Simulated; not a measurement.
# Meshes and cutoff for the phonons of AgBr (Fm-3m), part 3 of 4

Aim: how dense must the meshes and how high the cutoff be for the phonons of AgBr (Fm-3m)?

DFT PBE, scalar-relativistic, plane waves, PAW; PAW set soft_1.

So far, highest frequency on the path or at a solved wavevector (cm⁻¹): step 3 (the dispersion) 119; step 4 (q mesh 2×2×2) 119. The relaxed cell has a = 5.842 Å (conventional setting).

The database entry behind the starting cell differs from later determinations by our own check (about 0.6 % short of the room-temperature cell), so it need not match the best structure at ambient conditions.

## Step 8: Another k mesh, k-mesh 2×2×2, q mesh 2×2×2

The k mesh is changed to 2×2×2 on a small fixed q mesh, to find the coarsest that serves.

input.yaml reads:

```yaml
crystal:
  lattice:
    - [0.0, 2.9208040502, 2.9208040502]
    - [2.9208040502, 0.0, 2.9208040502]
    - [2.9208040502, 2.9208040502, 0.0]
  atoms:
    - { symbol: Ag, position: [0.0, 0.0, 0.0] }
    - { symbol: Br, position: [0.5, 0.5, 0.5] }
kpoints:
  mp_grid: { grid: [2, 2, 2] }
hamiltonian:
  xc: pbe
  pseudopotentials: { kind: paw, paw: { folder: soft_1 } }
scf:
  occupations: { method: fixed }
output:
  eigenvalues: true
phonons:
  method: dfpt
  dielectric: true
  rigid_motions: translations
  qmesh: [2, 2, 2]
  temperatures: { t_max: 1000, t_step: 50 }
  qpath:
    path:
      - [[0.0, 0.0, 0.0], [0.5, 0.0, 0.5], [0.625, 0.25, 0.625]]
      - [[0.375, 0.375, 0.75], [0.0, 0.0, 0.0], [0.5, 0.5, 0.5], [0.5, 0.25, 0.75], [0.5, 0.0, 0.5]]
    npoints: 10
```

Launch:

```
$ dft run input.yaml --threads 4 --pin off --max-ram 10240MiB --backend cpu --events-out ev --progress --plain --runs-dir out
```

Numbers of over 12 decimals in the logs are rounded to 6 here.

The log of the run:

```text
[...]
Crystal: 2 atoms, lattice volume = 49.835 Å³
Basis set: ecut = 420 eV, 941 PW (Γ), exchange–correlation on 60×60×60 points (8 copies of the dense FFT grid, shifted against one another)
Bands: 17, of which v1, the nominal top of the filled ones, is band 13 counted from 1 (12 counted from 0)
Symmetry: 48 space group operations
k-points: 4 of 8 (irreducible under 8 space group operations)
[...]
SCF iter   1: F=—  HF=-10373.845440 eV  |F-HF|=—  |Δ(HF+E_count)|=         —  Δρ=4.24e-2  dr2=9.06e-1  ethr=3.10e-3  ⟨swp⟩=4.0  Hψ=264  notcnv=0  defer=4
[...]
SCF iter   9: F=-10373.558672 eV  HF=-10373.558672 eV  |F-HF|=4.37e-11  |Δ(HF+E_count)|=   1.80e-9  Δρ=3.14e-7  dr2=4.34e-11  ethr=1.00e-12  ⟨swp⟩=6.5  Hψ=465  notcnv=0
SCF 1 converged in 9 iterations: F = -10373.558672 eV  dr2 = 4.34e-11
[...]
DFPT response loops at Γ: preconditioner auto → none (the input reference at scf.mixing.eps_inf says where Resta's filter doesn't serve); β = 0.50; Broyden in place of MSR1
── the response to a field inside a basis, on 6×6×6 k-points: an SCF that follows is theirs, and a resumed run solves both again ──
Bands: 14, of which v1, the nominal top of the filled ones, is band 13 counted from 1 (12 counted from 0)
k-points: 28 of 216 (irreducible under 12 space group operations)
[...]
Eigensolver: Dense (28 Hₖ)
SCF iter   1: F=—  HF=-10374.479065 eV  |F-HF|=—  |Δ(HF+E_count)|=         —  Δρ=1.19e-2  dr2=1.28e-1  ethr=1.00e-1
[...]
SCF iter   7: F=-10374.438798 eV  HF=-10374.438798 eV  |F-HF|=9.82e-10  |Δ(HF+E_count)|=   1.95e-7  Δρ=2.05e-6  dr2=2.02e-9  ethr=1.51e-9
SCF 1 converged in 7 iterations: F = -10374.438798 eV  dr2 = 2.02e-9
[...]
WARN: field response: ε∞ stands inside a basis, on 6×6×6 points; the force constants stand on the 2×2×2 k-mesh, whose period is 8.36 times the interband length at k = (0.0000, 0.0000, -0.5000), direct gap 3.774 eV, under 14: take them and everything formed from them as unconverged, and compare with a denser kpoints.mp_grid
[...]
SCF converged after 9 iterations
Free energy (F): -10373.558672 eV
[...]
Internal energy: -10373.558672 eV  (E = F + TS)
E sigma→0 (E₀):  -10373.558672 eV
Fermi energy:    7.531220 eV
[...]
--- Band table (eV) ---
  k-point 0: bands = [... 9 lower, 4.7211, 5.9081, 5.9081, 5.9081, 8.1080, 17.3710, 17.3710, 17.3710]
  k-point 1: bands = [... 9 lower, 4.9708, 5.3256, 7.5312, 7.5312, 11.3054, 13.7653, 14.2513, 14.2513]
  k-point 2: bands = [... 9 lower, 5.0414, 5.0599, 5.0599, 5.1589, 9.0466, 14.5756, 16.4046, 18.2260]
  k-point 3: bands = [... 9 lower, 5.0414, 5.0599, 5.0599, 5.1589, 9.0466, 14.5756, 16.4046, 18.2260]
--- Phonons (Γ-DFPT): 2 representative perturbations + reference, on 4 of 8 k-points (Σ response iterations 6) ---
  k mesh reduced under 8 symmetry operations, with k and −k counted as one. Each operation leaves every solved perturbation unchanged. A smaller set is not considered because the run solves the response to a homogeneous field
  ASR residual: 4.913e-5 → 0.000e0 eV/Å²; symmetrization residual: 8.000e-6 eV/Å²
  ASR residual per site (eV/Å²): 4.91e-5 2.29e-5
  Γ frequencies (cm⁻¹): -75.44 -75.44 -75.44 0.00 0.00 0.00
  ε∞ (high-frequency dielectric tensor):
        5.921193     0.000000     0.000000
        0.000000     5.921193     0.000000
        0.000000     0.000000     5.921193
  softest optical mode at Γ: -75.44 cm⁻¹; the repairs (sum rule, projections) moved no ω² at Γ by more than (0.54 cm⁻¹)²
  Born effective charges Z* (e; rows j = field, columns β = displacement):
    site 0:
         1.54472   -0.00000    0.00000
         0.00000    1.54472   -0.00000
        -0.00000    0.00000    1.54472
    site 1:
        -1.54472    0.00000   -0.00000
        -0.00000   -1.54472    0.00000
         0.00000   -0.00000   -1.54472
  Z* charge neutrality: 8.257e-4 e pre-enforcement
  solved inside a basis spanned on kpoints, on 6×6×6 k-points, its susceptibility summed on 8×8×8: ε∞ is read to err by 1.9e-2, Z* by 2.0e-2 e (field_mesh: kpoints solves on kpoints); Z* is corrected for what the basis lacks
  optical modes at Γ without the LO–TO term, one row a degenerate level:
      ω (cm⁻¹)  modes    IR ((D/Å)²/amu)
        -75.44      3             3.5979
  optical modes at Γ + LO–TO along q̂ = [1.0000, 0.0000, 0.0000]:
      ω (cm⁻¹)  modes    IR ((D/Å)²/amu)
        -75.44      2             2.3986
         54.56      1             1.1993
  optical modes at Γ + LO–TO along q̂ = [0.0000, 1.0000, 0.0000]:
      ω (cm⁻¹)  modes    IR ((D/Å)²/amu)
        -75.44      2             2.3986
         54.56      1             1.1993
  optical modes at Γ + LO–TO along q̂ = [0.0000, 0.0000, 1.0000]:
      ω (cm⁻¹)  modes    IR ((D/Å)²/amu)
        -75.44      2             2.3986
         54.56      1             1.1993
--- Phonons (arbitrary-q DFPT): 3 irreducible q on the 2×2×2 mesh ---
[...]
interpolated dispersion: 63 rows × 6 modes
[...]
zero-point energy: 0.009253 eV/cell   skipped modes (ω ≤ 0): 580, of them read as no rigid motion or as one in doubt: 577 (2.785e0 modes/cell left out, lowest -157.50 cm⁻¹)   left out of the sums: 4.64e-1 of the cell's modes: C_V's classical limit lies that fraction below 3 k_B per atom; for a crystal, a wire or a layer, F and S can be off by more, and a phonons.interpolated_qmesh denser along its periods is the remedy for the sampling
```

Elapsed: 9.9 s, on 4 threads of Arm Neoverse V1, shared host; peak memory 0.55 GiB.

The run finished; it serves as a test, and its numbers are not taken as the result.

## Step 9: Another k mesh, k-mesh 4×4×4, q mesh 2×2×2

The k mesh is changed to 4×4×4 on a small fixed q mesh, to find the coarsest that serves.

Edit input.yaml of step 8 so:

```diff
@@ -9,3 +9,3 @@
 kpoints:
-  mp_grid: { grid: [2, 2, 2] }
+  mp_grid: { grid: [4, 4, 4] }
 hamiltonian:
```

The log of the run:

```text
[...]
Crystal: 2 atoms, lattice volume = 49.835 Å³
Basis set: ecut = 420 eV, 941 PW (Γ), exchange–correlation on 60×60×60 points (8 copies of the dense FFT grid, shifted against one another)
Bands: 17, of which v1, the nominal top of the filled ones, is band 13 counted from 1 (12 counted from 0)
Symmetry: 48 space group operations
k-points: 13 of 64 (irreducible under 8 space group operations, time reversal used)
[...]
SCF iter   1: F=—  HF=-10374.801699 eV  |F-HF|=—  |Δ(HF+E_count)|=         —  Δρ=4.34e-2  dr2=1.18e0  ethr=3.10e-3  ⟨swp⟩=4.1  Hψ=852  notcnv=0  defer=7
[...]
SCF iter   9: F=-10374.420252 eV  HF=-10374.420252 eV  |F-HF|=6.18e-11  |Δ(HF+E_count)|=   5.16e-9  Δρ=3.65e-7  dr2=5.39e-11  ethr=1.00e-12  ⟨swp⟩=6.2  Hψ=1465  notcnv=0
SCF 1 converged in 9 iterations: F = -10374.420252 eV  dr2 = 5.39e-11
[...]
Bands: 14, of which v1, the nominal top of the filled ones, is band 13 counted from 1 (12 counted from 0)
k-points: 10 of 64 (irreducible under 12 space group operations)
[...]
Eigensolver: Dense (10 Hₖ)
SCF iter   1: F=—  HF=-10374.438068 eV  |F-HF|=—  |Δ(HF+E_count)|=         —  Δρ=7.03e-4  dr2=3.15e-4  ethr=1.00e-1
[...]
SCF iter   5: F=-10374.437993 eV  HF=-10374.437993 eV  |F-HF|=5.21e-9  |Δ(HF+E_count)|=   4.30e-7  Δρ=4.24e-6  dr2=4.93e-9  ethr=6.08e-9
SCF 1 converged in 5 iterations: F = -10374.437993 eV  dr2 = 4.93e-9
[...]
SCF converged after 9 iterations
Free energy (F): -10374.420252 eV
[...]
Internal energy: -10374.420252 eV  (E = F + TS)
E sigma→0 (E₀):  -10374.420252 eV
Fermi energy:    7.332246 eV
[...]
--- Band table (eV; the first three rows and the last of 13) ---
  k-point 0: bands = [... 9 lower, 4.7373, 5.5898, 5.5898, 5.5898, 8.0146, 17.2635, 17.2635, 17.2635]
  k-point 1: bands = [... 9 lower, 4.8680, 5.1827, 6.6386, 6.6386, 10.1523, 14.4845, 15.5758, 15.5758]
  k-point 2: bands = [... 9 lower, 5.0049, 5.3243, 7.3322, 7.3322, 11.2075, 13.6186, 14.1884, 14.1884]
  k-point 12: bands = [... 9 lower, 5.0968, 5.2065, 5.2065, 5.9373, 11.0405, 14.4572, 14.9956, 14.9956]
[...]
ASR residual: 1.035e-4 → 0.000e0 eV/Å²; symmetrization residual: 8.270e-6 eV/Å²
  ASR residual per site (eV/Å²): 1.04e-4 3.91e-5
  Γ frequencies (cm⁻¹): 0.00 0.00 0.00 65.78 65.78 65.78
  ε∞ (high-frequency dielectric tensor):
        5.923535    -0.000000    -0.000000
       -0.000000     5.923535     0.000000
       -0.000000     0.000000     5.923535
  ε⁰ (static dielectric tensor: ions relaxed, cell fixed):
       17.801533    -0.000000    -0.000000
       -0.000000    17.801533    -0.000000
       -0.000000    -0.000000    17.801533
  ε⁰ − ε∞ (ionic part):
       11.877999    -0.000000    -0.000000
       -0.000000    11.877999    -0.000000
       -0.000000    -0.000000    11.877999
[...]
Born effective charges Z* (e; rows j = field, columns β = displacement):
    site 0:
         1.54566   -0.00000   -0.00000
        -0.00000    1.54566   -0.00000
        -0.00000   -0.00000    1.54566
    site 1:
        -1.54566    0.00000    0.00000
         0.00000   -1.54566    0.00000
         0.00000    0.00000   -1.54566
  Z* charge neutrality: 3.167e-3 e pre-enforcement
[...]
optical modes at Γ without the LO–TO term, one row a degenerate level:
      ω (cm⁻¹)  modes    IR ((D/Å)²/amu)
         65.78      3             3.6023
  optical modes at Γ + LO–TO along q̂ = [1.0000, 0.0000, 0.0000]:
      ω (cm⁻¹)  modes    IR ((D/Å)²/amu)
         65.78      2             2.4015
        114.03      1             1.2008
  optical modes at Γ + LO–TO along q̂ = [0.0000, 1.0000, 0.0000]:
      ω (cm⁻¹)  modes    IR ((D/Å)²/amu)
         65.78      2             2.4015
        114.03      1             1.2008
  optical modes at Γ + LO–TO along q̂ = [0.0000, 0.0000, 1.0000]:
      ω (cm⁻¹)  modes    IR ((D/Å)²/amu)
         65.78      2             2.4015
        114.03      1             1.2008
--- Phonons (arbitrary-q DFPT): 3 irreducible q on the 2×2×2 mesh ---
[...]
interpolated dispersion: 63 rows × 6 modes
[...]
```

Run time: 10 s. Hardware: 4 threads; peak memory 0.45 GiB; 36 s of CPU time.

The run finished; it serves as a test, and its numbers are not taken as the result.

## Step 10: Another k mesh, k-mesh 6×6×6, q mesh 2×2×2

The k mesh is changed to 6×6×6 on a small fixed q mesh, to find the coarsest that serves.

Edit input.yaml of step 9 so:

```diff
@@ -9,3 +9,3 @@
 kpoints:
-  mp_grid: { grid: [4, 4, 4] }
+  mp_grid: { grid: [6, 6, 6] }
 hamiltonian:
```

The log of the run:

```text
[...]
Crystal: 2 atoms, lattice volume = 49.835 Å³
Basis set: ecut = 420 eV, 941 PW (Γ), exchange–correlation on 60×60×60 points (8 copies of the dense FFT grid, shifted against one another)
Bands: 17, of which v1, the nominal top of the filled ones, is band 13 counted from 1 (12 counted from 0)
Symmetry: 48 space group operations
k-points: 30 of 216 (irreducible under 8 space group operations, time reversal used)
[...]
optical modes at Γ + LO–TO along q̂ = [0.0000, 1.0000, 0.0000]:
      ω (cm⁻¹)  modes    IR ((D/Å)²/amu)
         67.56      2             2.3992
        115.04      1             1.1996
  optical modes at Γ + LO–TO along q̂ = [0.0000, 0.0000, 1.0000]:
      ω (cm⁻¹)  modes    IR ((D/Å)²/amu)
         67.56      2             2.3992
        115.04      1             1.1996
--- Phonons (arbitrary-q DFPT): 3 irreducible q on the 2×2×2 mesh ---
[...]
interpolated dispersion: 63 rows × 6 modes
[...]
[key lines of the parts left out:]
SCF converged after 9 iterations
Free energy (F): -10374.439799 eV
Fermi energy:    7.322394 eV
```

Elapsed: 18 s, on 4 threads; peak memory 0.53 GiB.

Frequencies (cm⁻¹) solved at each irreducible wavevector; negative means imaginary. Frequencies by wavevector, by row:

```
q in reciprocal lattice units  star  mode 1  mode 2  mode 3  mode 4  mode 5  mode 6
                        0 0 0     1       0       0       0    67.6    67.6    67.6
                     0 0 -0.5     4    10.8    10.8    54.6    54.6    88.9   119.1
                  0 -0.5 -0.5     3    30.4    30.4    44.7    91.4    91.4   115.1
```

The highest optical mode at the zone centre (no LO-TO term) is 67.6 cm⁻¹, -0.1 cm⁻¹ against the base run.

The log warns of the k mesh: “the force constants stand on the 6×6×6 k-mesh, whose period is 12.65 times the interband length at k = (0.0000, 0.0000, 0.0000), direct gap 2.435 eV, under 14: take them and everything formed from them as unconverged”.

## Step 11: Another k mesh, q mesh 2×2×2

The k mesh is changed to 8×8×8 on a small fixed q mesh, to find the coarsest that serves.

Edit input.yaml of step 10 so:

```diff
@@ -9,3 +9,3 @@
 kpoints:
-  mp_grid: { grid: [6, 6, 6] }
+  mp_grid: { grid: [8, 8, 8] }
 hamiltonian:
```

The log of the run:

```text
[...]
Crystal: 2 atoms, lattice volume = 49.835 Å³
Basis set: ecut = 420 eV, 941 PW (Γ), exchange–correlation on 60×60×60 points (8 copies of the dense FFT grid, shifted against one another)
Bands: 17, of which v1, the nominal top of the filled ones, is band 13 counted from 1 (12 counted from 0)
Symmetry: 48 space group operations
k-points: 59 of 512 (irreducible under 8 space group operations, time reversal used)
[...]
optical modes at Γ + LO–TO along q̂ = [0.0000, 1.0000, 0.0000]:
      ω (cm⁻¹)  modes    IR ((D/Å)²/amu)
         67.64      2             2.3993
        115.09      1             1.1996
  optical modes at Γ + LO–TO along q̂ = [0.0000, 0.0000, 1.0000]:
      ω (cm⁻¹)  modes    IR ((D/Å)²/amu)
         67.64      2             2.3993
        115.09      1             1.1996
--- Phonons (arbitrary-q DFPT): 3 irreducible q on the 2×2×2 mesh ---
[...]
interpolated dispersion: 63 rows × 6 modes
[...]
[key lines of the parts left out:]
SCF converged after 9 iterations
Free energy (F): -10374.440795 eV
Fermi energy:    7.321568 eV
```

Run time: 31 s. Hardware: 4 threads; peak memory 0.61 GiB; 2 min of CPU time.

The highest optical mode at the zone centre (no LO-TO term) is 67.6 cm⁻¹, +0.0 cm⁻¹ against the base run.

## Step 12: Another k mesh, k-mesh 12×12×12, q mesh 2×2×2

The k mesh is changed to 12×12×12 on a small fixed q mesh, to find the coarsest that serves.

Edit input.yaml of step 11 so:

```diff
@@ -9,3 +9,3 @@
 kpoints:
-  mp_grid: { grid: [8, 8, 8] }
+  mp_grid: { grid: [12, 12, 12] }
 hamiltonian:
```

The log of the run:

```text
[...]
Crystal: 2 atoms, lattice volume = 49.835 Å³
Basis set: ecut = 420 eV, 941 PW (Γ), exchange–correlation on 60×60×60 points (8 copies of the dense FFT grid, shifted against one another)
Bands: 17, of which v1, the nominal top of the filled ones, is band 13 counted from 1 (12 counted from 0)
Symmetry: 48 space group operations
k-points: 163 of 1728 (irreducible under 8 space group operations, time reversal used)
[...]
optical modes at Γ + LO–TO along q̂ = [0.0000, 1.0000, 0.0000]:
      ω (cm⁻¹)  modes    IR ((D/Å)²/amu)
         67.65      2             2.3993
        115.10      1             1.1996
  optical modes at Γ + LO–TO along q̂ = [0.0000, 0.0000, 1.0000]:
      ω (cm⁻¹)  modes    IR ((D/Å)²/amu)
         67.65      2             2.3993
        115.10      1             1.1996
--- Phonons (arbitrary-q DFPT): 3 irreducible q on the 2×2×2 mesh ---
[...]
interpolated dispersion: 63 rows × 6 modes
[...]
[key lines of the parts left out:]
SCF converged after 9 iterations
Free energy (F): -10374.440890 eV
Fermi energy:    7.321468 eV
```

Wall time 82 s (4 threads); peak memory 1.1 GiB.

The highest optical mode at the zone centre (no LO-TO term) is 67.7 cm⁻¹, +0.0 cm⁻¹ against the base run.

## Step 13: Comparing the runs

Times are for 4 threads of Arm Neoverse V1, shared host. The series side by side:

```
no.    k-mesh  lowest mode on the q mesh (acoustic modes at Γ apart) (cm⁻¹)  highest frequency on the path or at a solved wavevector (cm⁻¹)  time  memory (GiB)
  1     6×6×6                                                         10.81                                                           119.1  18 s          0.53
  2     8×8×8                                                         14.22                                                             119  31 s          0.61
  3  12×12×12                                                         14.68                                                             119  82 s           1.1
```

The runs together. Phonon density of states against wavenumber; read off at these points; values in 1/cm⁻¹/cell:

```
wavenumber (cm⁻¹)    6×6×6    8×8×8  12×12×12
              0.5   1.0e-5   1.0e-5    1.0e-5
              3.5   3.1e-4   3.0e-4    3.0e-4
              6.5  0.00179  0.00174   0.00173
             10.5  0.00495  0.00473    0.0047
             13.5   0.0118   0.0082   0.00814
             16.5   0.0231   0.0185    0.0177
             19.5   0.0470   0.0402    0.0381
             23.5   0.0585   0.0561    0.0560
             26.5   0.0833   0.0805    0.0798
             29.5   0.0979    0.102     0.103
             30.5    0.115    0.120     0.121
             32.5   0.0774   0.0810    0.0815
             35.5   0.0601   0.0622    0.0625
             39.5   0.0666   0.0669    0.0670
             42.5   0.0636   0.0645    0.0646
             45.5   0.0442   0.0491    0.0495
             48.5   0.0277   0.0268    0.0268
             51.5   0.0830   0.0810    0.0809
             52.5   0.0892   0.0894    0.0894
             55.5   0.0678   0.0679    0.0679
             58.5   0.0610   0.0607    0.0606
             61.5   0.0624   0.0624    0.0624
             64.5   0.0529   0.0541    0.0542
             68.5   0.0514   0.0508    0.0507
             71.5   0.0649   0.0648    0.0648
             74.5   0.0764   0.0762    0.0762
             76.5   0.0921   0.0921    0.0921
             77.5   0.0685   0.0692    0.0693
             80.5   0.0551   0.0552    0.0552
             84.5   0.0931   0.0927    0.0927
             87.5   0.0516   0.0517    0.0517
             90.5   0.0403   0.0407    0.0408
             93.5   0.0368   0.0374    0.0375
             96.5   0.0255   0.0261    0.0261
            100.5  0.00446  0.00432    0.0043
            103.5   0.0402   0.0396    0.0396
            106.5   0.0852   0.0851    0.0851
            108.5   0.0972   0.0975    0.0976
            109.5   0.0842   0.0860    0.0862
            113.5   0.0569   0.0573    0.0573
            116.5   0.0331   0.0333    0.0333
            119.5   2.9e-4   7.0e-5    6.0e-5
```

The runs together, line C_V. C_V, 6×6×6 = 8×8×8 = 12×12×12 against temperature:

```
temperature (K)  C_V, 6×6×6 = 8×8×8 = 12×12×12 (J/mol-atom/K)
              0                                             0
             50                                          18.6
            100                                          23.0
            150                                          24.0
            200                                          24.4
            250                                          24.6
            300                                          24.7
            350                                          24.8
            400                                          24.8
            450                                          24.8
            500                                          24.9
            550                                          24.9
            600                                          24.9
            650                                          24.9
            700                                          24.9
            750                                          24.9
            800                                          24.9
            850                                          24.9
            900                                          24.9
            950                                          24.9
           1000                                          24.9
```

(Part 3 of 4 ends here.)

[Logs are printed without paths, hosts, clocks, repeated set-up lines and the standing remarks that a program may print on its own settings, such as how far it seeks lower states.]

[Hosts, paths, dates, database ids (printed as entryN), source tags and the programs' standing remarks are cut or masked in the printed files.]
